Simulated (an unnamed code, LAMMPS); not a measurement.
## How settings change the result for glassy 77P2O5-23MgO (mol %) (76 atoms)

One fixed geometry of glassy 77P2O5-23MgO (mol %) (76 atoms) is solved on a ladder of settings. A setting counts as converged where the r.m.s. difference of forces stays under 1 % of the r.m.s. force.

Program: the unnamed code. Level of theory: Kohn-Sham DFT, PBE, PAW (set soft_2), plane waves. Results are calculated unless marked as measured.

Most raw output is cut from this account.

## 1. Set-up

The cell holds 76 atoms: 20 P, 3 Mg and 53 O. Cell: a = 10.092 Å, b = 10.092 Å, c = 10.092 Å, α = 90.0°, β = 90.0°, γ = 90.0°. 76 atoms (20 P, 3 Mg, 53 O) placed at random at 2.41 g/cm³, melted at 4000 K for 10 ps at fixed volume with the Morse and Coulomb pair potential with partial charges (Pedone, Malavasi, Menziani, Cormack and Segre, J. Phys. Chem. B 110, 11780 (2006)). Quenched from 4000 K to 300 K at 20 K/ps and fixed volume, held 10 ps at zero pressure.

Limits known from the start: The quench rate of 20 K/ps is orders of magnitude faster than experiment, which tends to freeze in extra defects. The starting topology of bonds comes from the classical model, and needn't be the one that DFT or experiment would give. Only the Γ point is sampled, in a cell whose shortest periodic width is 10 Å.

## 2. Making the structure

A classical potential makes the cell, at a small fraction of what the same run would cost in DFT.

This step: classical MD, Morse and Coulomb pair potential with partial charges (Pedone, Malavasi, Menziani, Cormack and Segre, J. Phys. Chem. B 110, 11780 (2006)) (LAMMPS 22 Jul 2025 - Update 4).

The input, in.lmp:

```
# melt-quench of P20Mg3O53
units metal
atom_style charge
boundary p p p
region box block 0 10.1990 0 10.1990 0 10.1990
create_box 3 box
mass 1 30.9738   # P
mass 2 24.3050   # Mg
mass 3 15.9990   # O
create_atoms 1 random 20 341361 NULL overlap 1.5 maxtry 2000
create_atoms 2 random 3 341368 NULL overlap 1.5 maxtry 2000
create_atoms 3 random 53 341375 NULL overlap 1.5 maxtry 2000
pair_style hybrid/overlay pedone 5.5 coul/long 8.0
pair_coeff * * coul/long
pair_coeff 1 3 pedone 0.831326 2.585833 1.800790 1   # P-O
pair_coeff 2 3 pedone 0.038908 2.281000 2.586153 5   # Mg-O
pair_coeff 3 3 pedone 0.042395 1.379316 3.618701 22   # O-O
set type 1 charge 3
set type 2 charge 1.2
set type 3 charge -1.2
kspace_style pppm 1.0e-4
neigh_modify delay 0 every 1 check yes
thermo_style custom step time temp pe press density
thermo_modify norm yes
timestep 0.002
thermo 100
min_style cg
minimize 1e-4 1e-4 200 2000
reset_timestep 0
velocity all create 4000 341362 mom yes dist gaussian
fix lim all nve/limit 0.05
fix lan all langevin 4000 4000 0.2 341363 zero yes
thermo 500
run 1000 post no
# [... 7 lines left out ...]
fix md all nvt temp 4000 300 0.2
run 92500 post no
unfix md
thermo 1666
fix md all npt temp 300 300 0.2 iso 0 0 2
run 5000 post no
unfix md
write_dump all custom glass.dump id type xs ys zs modify sort id
```

Command:

```bash
$ lmp -in in.lmp -log none -nocite
```

## 3. Plane-wave single point

The first run fixes the reference, at a cutoff of 420 eV.

The input, input.yaml:

```yaml
crystal:
  lattice:
    - [10.09236, 0.0, 0.0]
    - [0.0, 10.09236, 0.0]
    - [0.0, 0.0, 10.09236]
  atoms:
    - { symbol: P, position: [0.64445, 0.56644, 0.49217] }
    - { symbol: P, position: [0.93307, 0.81103, 0.0499] }
    - { symbol: P, position: [0.3265, 0.83695, 0.72431] }
    - { symbol: P, position: [0.4236, 0.58271, 0.10016] }
    - { symbol: P, position: [0.05034, 0.0284, 0.38534] }
    - { symbol: P, position: [0.46118, 0.89813, 0.16242] }
    - { symbol: P, position: [0.75136, 0.12203, 0.72937] }
    - { symbol: P, position: [0.5679, 0.67153, 0.7656] }
[... 64 atom lines left out ...]
    - { symbol: O, position: [0.67144, 0.6976, 0.42015] }
    - { symbol: O, position: [0.56565, 0.22184, 0.0715] }
    - { symbol: O, position: [0.20395, 0.06928, 0.39021] }
    - { symbol: O, position: [0.43566, 0.12253, 0.4758] }
kpoints:
  mp_grid: { grid: [1, 1, 1] }
hamiltonian:
  xc: pbe
scf:
  occupations: { method: fixed }
output:
  forces: true
  stress: true
  populations: true
  dos:
    method: { smearing: { sigma: 0.1 } }
    de: 0.1
    projected: { site_lists: { Mg: [Mg], O: [O], P: [P] } }
  eigenvalues: true
  write_density: true
  write_potential: true
  volumetric_format: npy
```

Command:

```bash
$ dft run input.yaml --threads 4 --pin off --max-ram 8192MiB --backend cpu --events-out ev --progress --plain --runs-dir out
```

Run time: 26 s. Hardware: 4 threads of Arm Neoverse N1, shared host; peak memory 1.2 GiB.

The program notes that the exchange-correlation potential is rough where the density is thin.

The run gave:

- free energy: -50968.0271 eV
- free energy per atom: -670.6319 eV/atom
- SCF cycles: 10
- pressure: 2.108 GPa
- r.m.s. force component: 1.724 eV/Å
- longest force: 10.28 eV/Å
- Fermi energy: 3.92 eV
- gap (highest filled to lowest empty level): 1.088 eV
- spilling of the projection: 0.01752

The r.m.s. force component of 1.7 eV/Å and the pressure of 2.1 GPa set the scale for the differences below.

## 4. Cutoff 300 eV

The basis is cut, and this run measures the price in accuracy. It goes from 420 to 300 eV.

input.yaml, the sections that differ from step 3:

```yaml
output:
  forces: true
  stress: true
  populations: true
  dos:
    method: { smearing: { sigma: 0.08 } }
    de: 0.1
    projected: { site_lists: { Mg: [Mg], O: [O], P: [P] } }
  eigenvalues: true
basis:
  ecutwfc: "300 eV"
# crystal, kpoints, hamiltonian, scf: as in step 3
```

Run time: 16 s. Hardware: 4 threads; peak memory 0.84 GiB; 59 s of CPU time.

The program notes that the cutoff lies under the one recommended for these potentials.

Forces differ from the reference by 56 meV/Å r.m.s., 3.2 % of their size, over a tolerance of 1 %; the energy by +319 meV/atom, the pressure by +0.48 GPa and the gap by -0.022 eV. The setting is coarser than the default on purpose.

## 5. Cutoff 350 eV

A lower cutoff means fewer plane waves; the question is what that does to the forces. It goes from 420 to 350 eV.

input.yaml, as its differences from that of step 4:

```diff
@@ -23,2 +23,2 @@
 basis:
-  ecutwfc: "300 eV"
+  ecutwfc: "350 eV"
```

Elapsed: 18 s, on 4 threads; peak memory 0.97 GiB.

Forces differ from the reference by 7.8 meV/Å r.m.s., 0.45 % of their size, within a tolerance of 1 %; the energy by +56 meV/atom, the pressure by -0.098 GPa and the gap by -0.0066 eV.

## 6. Functional r2SCAN (500 eV)

The meta-GGA r2SCAN uses the kinetic energy density as well as the density and its gradient. Besides, the cutoff goes from 420 to 500 eV.

This step: Kohn-Sham DFT, r2SCAN, PAW (set soft_2), plane waves (unnamed code).

input.yaml, the sections that differ from step 5:

```yaml
hamiltonian:
  xc: r2scan
output:
  forces: true
  stress: true
  populations: intrinsic
  dos:
    method: { smearing: { sigma: 0.1 } }
    de: 0.1
    projected: { site_lists: { Mg: [Mg], O: [O], P: [P] } }
  eigenvalues: true
# crystal, kpoints, scf: as in step 5
# basis: removed
```

It took 63 s on 4 threads; peak memory 2.5 GiB; 4.1 min of CPU time.

Forces differ from the reference by 240 meV/Å r.m.s., 14 % of their size; the pressure by -5.7 GPa and the gap by +0.62 eV. It took 63 s and 10 cycles; the reference's time can't be set against it, since the two runs asked for unlike analyses.

## 7. Support functions medium

With localised support functions most steps grow linearly with size, though the diagonalisation grows faster unless the density matrix is cut; this run measures error and cost at this size. Besides, the program derives a nominal cutoff of 464 eV for this run, against the reference's 420.

This step: Kohn-Sham DFT, PBE, PAW (set soft_2), localised support functions (medium) (unnamed code).

input.yaml, the sections that differ from step 6:

```yaml
hamiltonian:
  xc: pbe
scf:
  occupations: { method: fixed }
  eigensolver: { kind: { support_functions: { accuracy: medium } } }
  max_iter: 150
output:
  forces: true
  stress: true
  populations: true
  dos:
    method: { smearing: { sigma: 0.08 } }
    de: 0.1
    projected: { site_lists: { Mg: [Mg], O: [O], P: [P] } }
  eigenvalues: true
# crystal, kpoints: as in step 6
```

Wall time 4.2 min (4 threads); peak memory 2.6 GiB.

The program notes that the band table was not solved further than the SCF left it and it switched symmetry off.

Keys that differ from the reference: support_functions.accuracy = "medium" and scf.max_iter = 150.

Forces differ from the reference by 0.92 meV/Å r.m.s., 0.054 % of their size, well within a tolerance of 1 %; the energy by -5.8 meV/atom. It took 4.2 min and 15 cycles; the reference's time can't be set against it, since the two runs asked for unlike analyses.

## 8. The ladder side by side

Each row is set against the plane-wave reference (Kohn-Sham DFT, PBE, PAW (set soft_2), plane waves; r.m.s. force component 1.72 eV/Å). Energies are set beside the reference only for runs with its functional, potentials and electron count. The program adds a Pulay correction for the finite basis to its stress, so pressure follows the cutoff otherwise than in a code without one. Times are for 4 threads of Arm Neoverse N1, shared host. The reference's time includes grids, which some other runs skip.

```csv
run,"Δ force, r.m.s. (meV/Å)",share of r.m.s. force (%),Δ energy (meV/atom),Δ pressure (GPa),Δ gap (eV),cycles,time,host memory (GiB)
reference,-,-,-,-,-,10,26 s,1.2
cutoff 300 eV,55.9,3.24,319,0.477,-0.0225,10,16 s,0.84
cutoff 350 eV,7.84,0.455,56.2,-0.098,-0.0066,10,18 s,0.97
functional r2SCAN (500 eV),240,13.9,-,-5.66,0.621,10,63 s,2.5
support functions medium,0.924,0.0536,-5.78,0.0164,-3.0e-4,15,4.2 min,2.6
```

## 9. What the reference run shows

The comparisons rest on this run, so its electronic structure is set out here.

Neighbours are counted within 2.11 Å (O-P), 2.52 Å (O-Mg).

Length of the force by element and coordination:

```csv
element,coordination,atoms,mean length of the force (eV/Å),spread,least,most
Mg,all,3,0.953,0.210,0.743,1.24
O,all,53,1.94,0.973,0.208,4.53
O,1,11,1.33,0.861,0.208,3.51
O,2,42,2.09,0.938,0.426,4.53
P,all,20,3.92,2.43,0.959,10.3
P,4,18,3.96,2.55,0.959,10.3
P,5,1,2.94,0,2.94,2.94
P,6,1,4.23,0,4.23,4.23
```

States in the cell by windows of 1 eV, zero at the Fermi level; the larger projections on atomic orbitals stand beside the total:

```csv
from (eV),to (eV),total,O p,P p,O s
-14,-13,7.4,4.5,1.2,0.7
-13,-12,10.3,6.7,2.0,0.7
-12,-11,13.7,9.3,3.3,0.5
-11,-10,11.0,7.6,2.8,0.2
-10,-9,2.2,1.5,0.4,0.2
-9,-8,4.7,3.4,0.5,0.5
-8,-7,29.8,23.9,2.5,2.2
-7,-6,34.0,28.0,2.4,2.3
-6,-5,37.4,32.6,1.8,1.7
-5,-4,40.8,36.3,1.6,1.6
-4,-3,31.4,28.5,1.2,0.9
-3,-2,39.3,36.1,1.5,0.7
-2,-1,26.8,25.3,0.7,0.2
-1,0,17.2,16.4,0.4,0.1
0,1,1.2,0.7,0.1,0.1
1,2,1.5,0.2,0.2,0.3
2,3,4.0,0.7,1.0,0.7
3,4,6.4,1.0,1.7,1.1
4,5,10.3,1.4,3.4,1.6
```

With fixed occupations the program's Fermi level is the highest filled level; weight inside the gap is the broadening of levels at its edges.

Between -26 and -14 eV lie 117 more states.

The stored curve holds about 424 of the 448 electrons; the rest, give or take the few that broadening carries across the Fermi level, lie in deeper levels below its range.

The levels nearest the highest filled one (over half full), pooled over k-points and spins:

```csv
level less the highest filled one (eV),occupation
-0.448,2
-0.397,2
-0.198,2
-0.183,2
-0.0717,2
0,2
1.09,0
2.38,0
2.49,0
3.32,0
3.39,0
3.64,0
```

Valence density in the bc plane at fractional x = 0.217, with atoms of P and Mg and O within 0.2 Å of it. It is the smooth field of the valence electrons, not physical close to the nuclei.

Ten steps, logarithmic in the rise over the least value, from '0' (0 e/Å³) to '9' (16 e/Å³), each cell a mean:
```
4564212578631000000000123213
2222101355421100000000124432
1000000122226641000000135432
0000000000149971000000134431
0000000000037851000000123210
0000000000112310000001222110
0000000001222100000013442100
0000000002332100000135764200
0000000012333100000136875200
0000000012333210000125653100
0000000122212322100012321000
0110001233213455420000000000
2332112444323577531000000000
4675312454322466532110000001
5776322343211233333321000002
4665311111000011234431000001
1232222100000001234431000000
0011344310000001122321000000
0002466520000000111100000000
0002466520000000000000000000
0012355321000000000000011110
2333333322100000000000012222
4665333454310000000000123333
5776323577631000000000122213
```
Columns run along b (10.1 Å), rows up along c (10.1 Å). Atoms in or near the plane, at fractional coordinates: P at (0.92, 0.99), P at (0.39, 0.53), Mg at (0.46, 0.84), O at (0.80, 0.64), O at (0.32, 0.98), O at (0.07, 0.39).

Electrostatic potential energy in the bc plane at fractional x = 0.217, with atoms of P and Mg and O within 0.2 Å of it. With pseudopotentials it is smooth inside the atoms' cores, unlike the true potential.

Ten even steps from '_' (-46 eV) to '@' (11 eV), each cell a mean:
```
++====**%%%%%%++..__--%%@@@@@@@@@@@@@@@@@@@@%%**..______
##%%@@@@@@@@@@%%++==##%%####%%%%@@@@@@@@@@@@%%##++::::==
%%@@@@@@@@@@@@@@@@@@%%**--::++##@@@@@@@@@@@@@@##++++##%%
@@@@@@@@@@@@@@@@@@@@%%==____::##%%@@@@@@@@@@@@%%****%%@@
@@@@@@@@@@@@@@@@@@@@%%++..__--##%%@@@@@@@@@@@@%%%%%%@@@@
@@@@@@@@@@@@@@@@@@@@%%##****##%%@@@@@@@@@@@@%%%%%%%%@@@@
@@@@@@@@@@@@@@@@@@@@@@%%%%%%%%@@@@@@@@@@@@%%####%%%%@@@@
@@@@@@@@@@@@@@@@@@@@@@%%@@@@@@@@@@@@@@@@@@==..--##@@@@@@
@@@@@@@@@@@@@@@@@@%%####%%%%@@@@@@@@@@@@%%--__..**@@@@@@
@@@@@@@@@@@@@@@@%%**--::==##%%@@@@@@@@@@@@**--++%%@@@@@@
@@@@@@@@@@@@@@@@##--______++%%@@@@@@@@@@@@@@@@@@@@@@@@@@
@@@@@@@@@@@@@@%%##--______====++##@@@@@@@@@@@@@@@@@@@@@@
@@%%%%@@@@@@@@##**++--::====....==%%%%@@@@@@@@@@@@@@@@@@
##--::++%%@@@@**++**####%%##----++##**##%%@@@@@@@@@@@@@@
**..__--%%%%%%%%%%%%@@@@@@@@%%##**----++%%@@@@@@@@@@@@@@
%%==--++%%%%%%@@@@@@@@@@@@@@@@%%**--::==##@@@@@@@@@@@@@@
@@@@@@%%%%%%@@@@@@@@@@@@@@@@@@%%##**++**%%@@@@@@@@@@@@@@
@@@@@@@@%%####%%@@@@@@@@@@@@@@@@%%%%%%%%@@@@@@@@@@@@@@@@
@@@@@@@@##::::**@@@@@@@@@@@@@@@@@@@@@@@@@@@@@@@@@@@@@@@@
@@@@@@@@##::::**%%@@@@@@@@@@@@@@@@@@@@@@@@@@@@@@@@@@@@@@
@@@@@@%%##==--**%%@@@@@@@@@@@@@@@@@@@@@@@@@@@@@@@@@@@@@@
%%%%%%%%++..__--##%%@@@@@@@@@@@@@@@@@@@@@@@@@@%%%%####%%
**==--++++::..--++**%%@@@@@@@@@@@@@@@@@@@@@@@@##++::::==
--....--##**++==....==@@@@@@@@@@@@@@@@@@@@@@%%**..______
```
Columns run along b (10.1 Å; values clipped at the 3rd and 97th percentile), rows up along c (10.1 Å). Atoms in or near the plane, at fractional coordinates: P at (0.92, 0.99), P at (0.39, 0.53), Mg at (0.46, 0.84), O at (0.80, 0.64), O at (0.32, 0.98), O at (0.07, 0.39).

## 10. Structure statistics

These statistics describe the geometry on which the runs were made.

Density 2.49 g/cm³, 13.53 Å³ an atom.

g(r), total and by pair (bins of 0.2 Å):

```csv
r (Å),total,O-O,O-P,O-Mg,P-P,P-Mg,Mg-Mg
1.40,1.10,0.00,3.02,0.00,0.00,0.00,0.00
1.60,3.48,0.00,9.50,0.00,0.00,0.00,0.00
1.80,0.27,0.00,0.75,0.00,0.00,0.00,0.00
2.00,0.34,0.00,0.00,6.22,0.00,0.00,0.00
2.20,0.12,0.11,0.00,1.14,0.00,0.00,0.00
2.40,1.54,3.17,0.00,0.00,0.00,0.00,0.00
2.60,1.46,2.91,0.11,0.00,0.00,0.00,0.00
2.80,0.40,0.63,0.24,0.00,0.00,0.00,0.00
3.00,0.68,0.78,0.08,0.00,3.98,0.00,0.00
3.20,0.84,0.79,0.67,0.25,2.22,2.03,0.00
3.40,0.84,0.91,0.76,0.92,0.17,2.91,0.00
3.60,1.19,0.74,1.90,1.19,0.16,2.18,6.75
3.80,1.07,0.65,1.96,0.18,0.43,0.00,0.00
4.00,1.23,0.73,1.98,1.26,0.91,0.83,0.00
4.20,1.09,0.85,1.25,1.92,1.40,0.40,5.20
4.40,1.00,1.06,0.71,1.83,1.48,1.06,0.00
4.60,1.06,1.31,0.71,1.11,1.34,0.32,0.00
4.80,1.14,1.56,0.67,0.67,1.33,0.31,0.00
```

Bonds by pair of elements; cutoffs follow the first minimum of g(r), held within bounds set by covalent radii, and pairs that aren't listed don't count as bonded:

```csv
pair A-B,cutoff (Å),bonds,mean length (Å),spread (Å),shortest (Å),B about A,A about B
O-P,2.11,83,1.56,0.076,1.46,1.57,4.15
O-Mg,2.52,12,2.04,0.044,1.97,0.226,4
```

How many atoms have how many bonded neighbours:

```csv
element,mean,1,2,4,5,6
Mg,4,0,0,3,0,0
O,1.79,11,42,0,0,0
P,4.15,0,0,18,1,1
```

Oxygen atoms by the number of network formers (Si, P, Ge, B, Al, As, Ga) bound to them:

```csv
network formers bound to O,O atoms,per cent
0,0,0
1,23,43.4
2,30,56.6
```

Network units: each former by its oxygen neighbours and how many of them bridge to another former:

```csv
former,O neighbours,bridging O,atoms
P,4,2,7
P,4,3,9
P,4,4,2
P,5,5,1
P,6,6,1
```

Rings of the network by King's shortest-path rule, up to 12 atoms, one path for each pair of neighbours; H, halogens, alkali and alkaline-earth atoms are left out, and the last column divides by all other atoms, bonded or not:

```csv
ring size (atoms),rings,per network atom
8,3,0.041
10,2,0.027
12,5,0.068
```

For some of the pairs, g(r) has its first main peak near 2.5 Å (O-O), 1.5 Å (O-P), 2.0 Å (O-Mg), 3.1 Å (P-P) and 3.5 Å (P-Mg). Counting bonds as in the table, all Mg atoms have 4, 79 % of O atoms have 2 and 90 % of P atoms have 4 bonded neighbours. 57 % of the oxygens bridge two formers (P) and 43 % are non-bridging. The commonest P unit has 4 oxygens, 3 of them shared with other formers (9 of 20 atoms). Rings of 12 atoms are the most common (50 % of those counted); sizes run from 8 to 12, where the search stops.

A closer look about P15, which has 6 bonded neighbours where the commonest count for P is 4: 12 atoms, nearest first, numbered in the order of the input, with positions taken from that point.

```csv
atom,x,y,z,distance (Å),bonds,Fx,Fy,Fz (eV/Å)
P15,0.00,0.00,0.00,0.00,6,-3.45,-1.85,-1.61
O70,-0.63,1.26,0.92,1.68,2,1.21,-0.89,-1.65
O31,-0.84,0.41,-1.42,1.70,2,0.32,0.46,0.57
O36,1.27,0.91,-0.69,1.71,2,-0.17,0.33,2.08
O75,-1.34,-0.97,0.48,1.72,2,2.84,0.25,1.37
O76,1.00,-0.44,1.34,1.73,2,1.09,-0.57,1.67
O56,0.65,-1.50,-0.94,1.89,2,0.59,0.34,0.49
P20,-1.11,2.30,1.93,3.20,4,-1.16,0.35,0.88
P11,1.70,-1.43,2.31,3.20,4,0.85,-0.19,-2.54
P13,2.31,1.61,-1.54,3.21,4,0.30,-0.88,0.30
P5,-2.89,-1.39,0.43,3.23,4,1.37,2.33,-4.60
P16,-1.74,0.50,-2.68,3.24,4,1.54,2.73,-0.24
```

The column of bonds counts only the pairs O-P within 2.11 Å, O-Mg within 2.52 Å; other neighbours, such as metal atoms beside each other in a compound, aren't counted, and periodic images can show an atom twice.

## 11. Results

```
free energy per atom                             : -670.6319 eV/atom
pressure                                         : 2.108 GPa
r.m.s. force component                           : 1.724 eV/Å
gap (highest filled to lowest empty level) : 1.088 eV
wall time of the 5 DFT runs                      : 6.3 min
```

No finished run tests a higher cutoff or a denser k-mesh on its own, so convergence there is open. Of the numerical variants, support functions medium (0.054 %) and cutoff 350 eV (0.45 %) stay within 1 % of the reference; cutoff 300 eV (3.2 %) lies over 1 %. The change to functional r2SCAN (500 eV) moves the forces by 240 meV/Å r.m.s. (14 %). At 76 atoms the run with support functions medium takes roughly 10.0 times the time of plane waves (whose run also made extra analyses, so the like-for-like ratio is larger), in 15 SCF cycles against 10. In energy the support functions at preset levels lie below plane waves at 420 eV. Their grid holds more waves than that cutoff, so part of the difference is likely the reference's own basis error.

The highest filled and lowest empty levels differ by 1.09 eV (at Γ alone); a semilocal functional tends to put such gaps too low. In a disordered cell it changes from sample to sample, and tail or defect levels can set it. Counting bonds as in the table, all Mg atoms have 4, 79 % of O atoms have 2 and 90 % of P atoms have 4 bonded neighbours. 57 % of the oxygens bridge two formers (P) and 43 % are non-bridging.

**Limits.** The force components of 1.7 eV/Å r.m.s. come partly from thermal motion and partly from the difference between the classical potential and DFT. The stress is far from hydrostatic: its diagonal is 4.6, -0.5, 2.2 GPa, compression counted positive. The pressure of 2.1 GPa is that of one thermal frame, in which the classical model's bond lengths enter as well as the volume, without the kinetic term.

[Logs are printed without paths, hosts, clocks, repeated set-up lines and the standing remarks that a program may print on its own settings, such as how far it seeks lower states.]

[Hosts, paths, dates, database ids (printed as entryN), source tags and the programs' standing remarks are cut or masked in the printed files.]
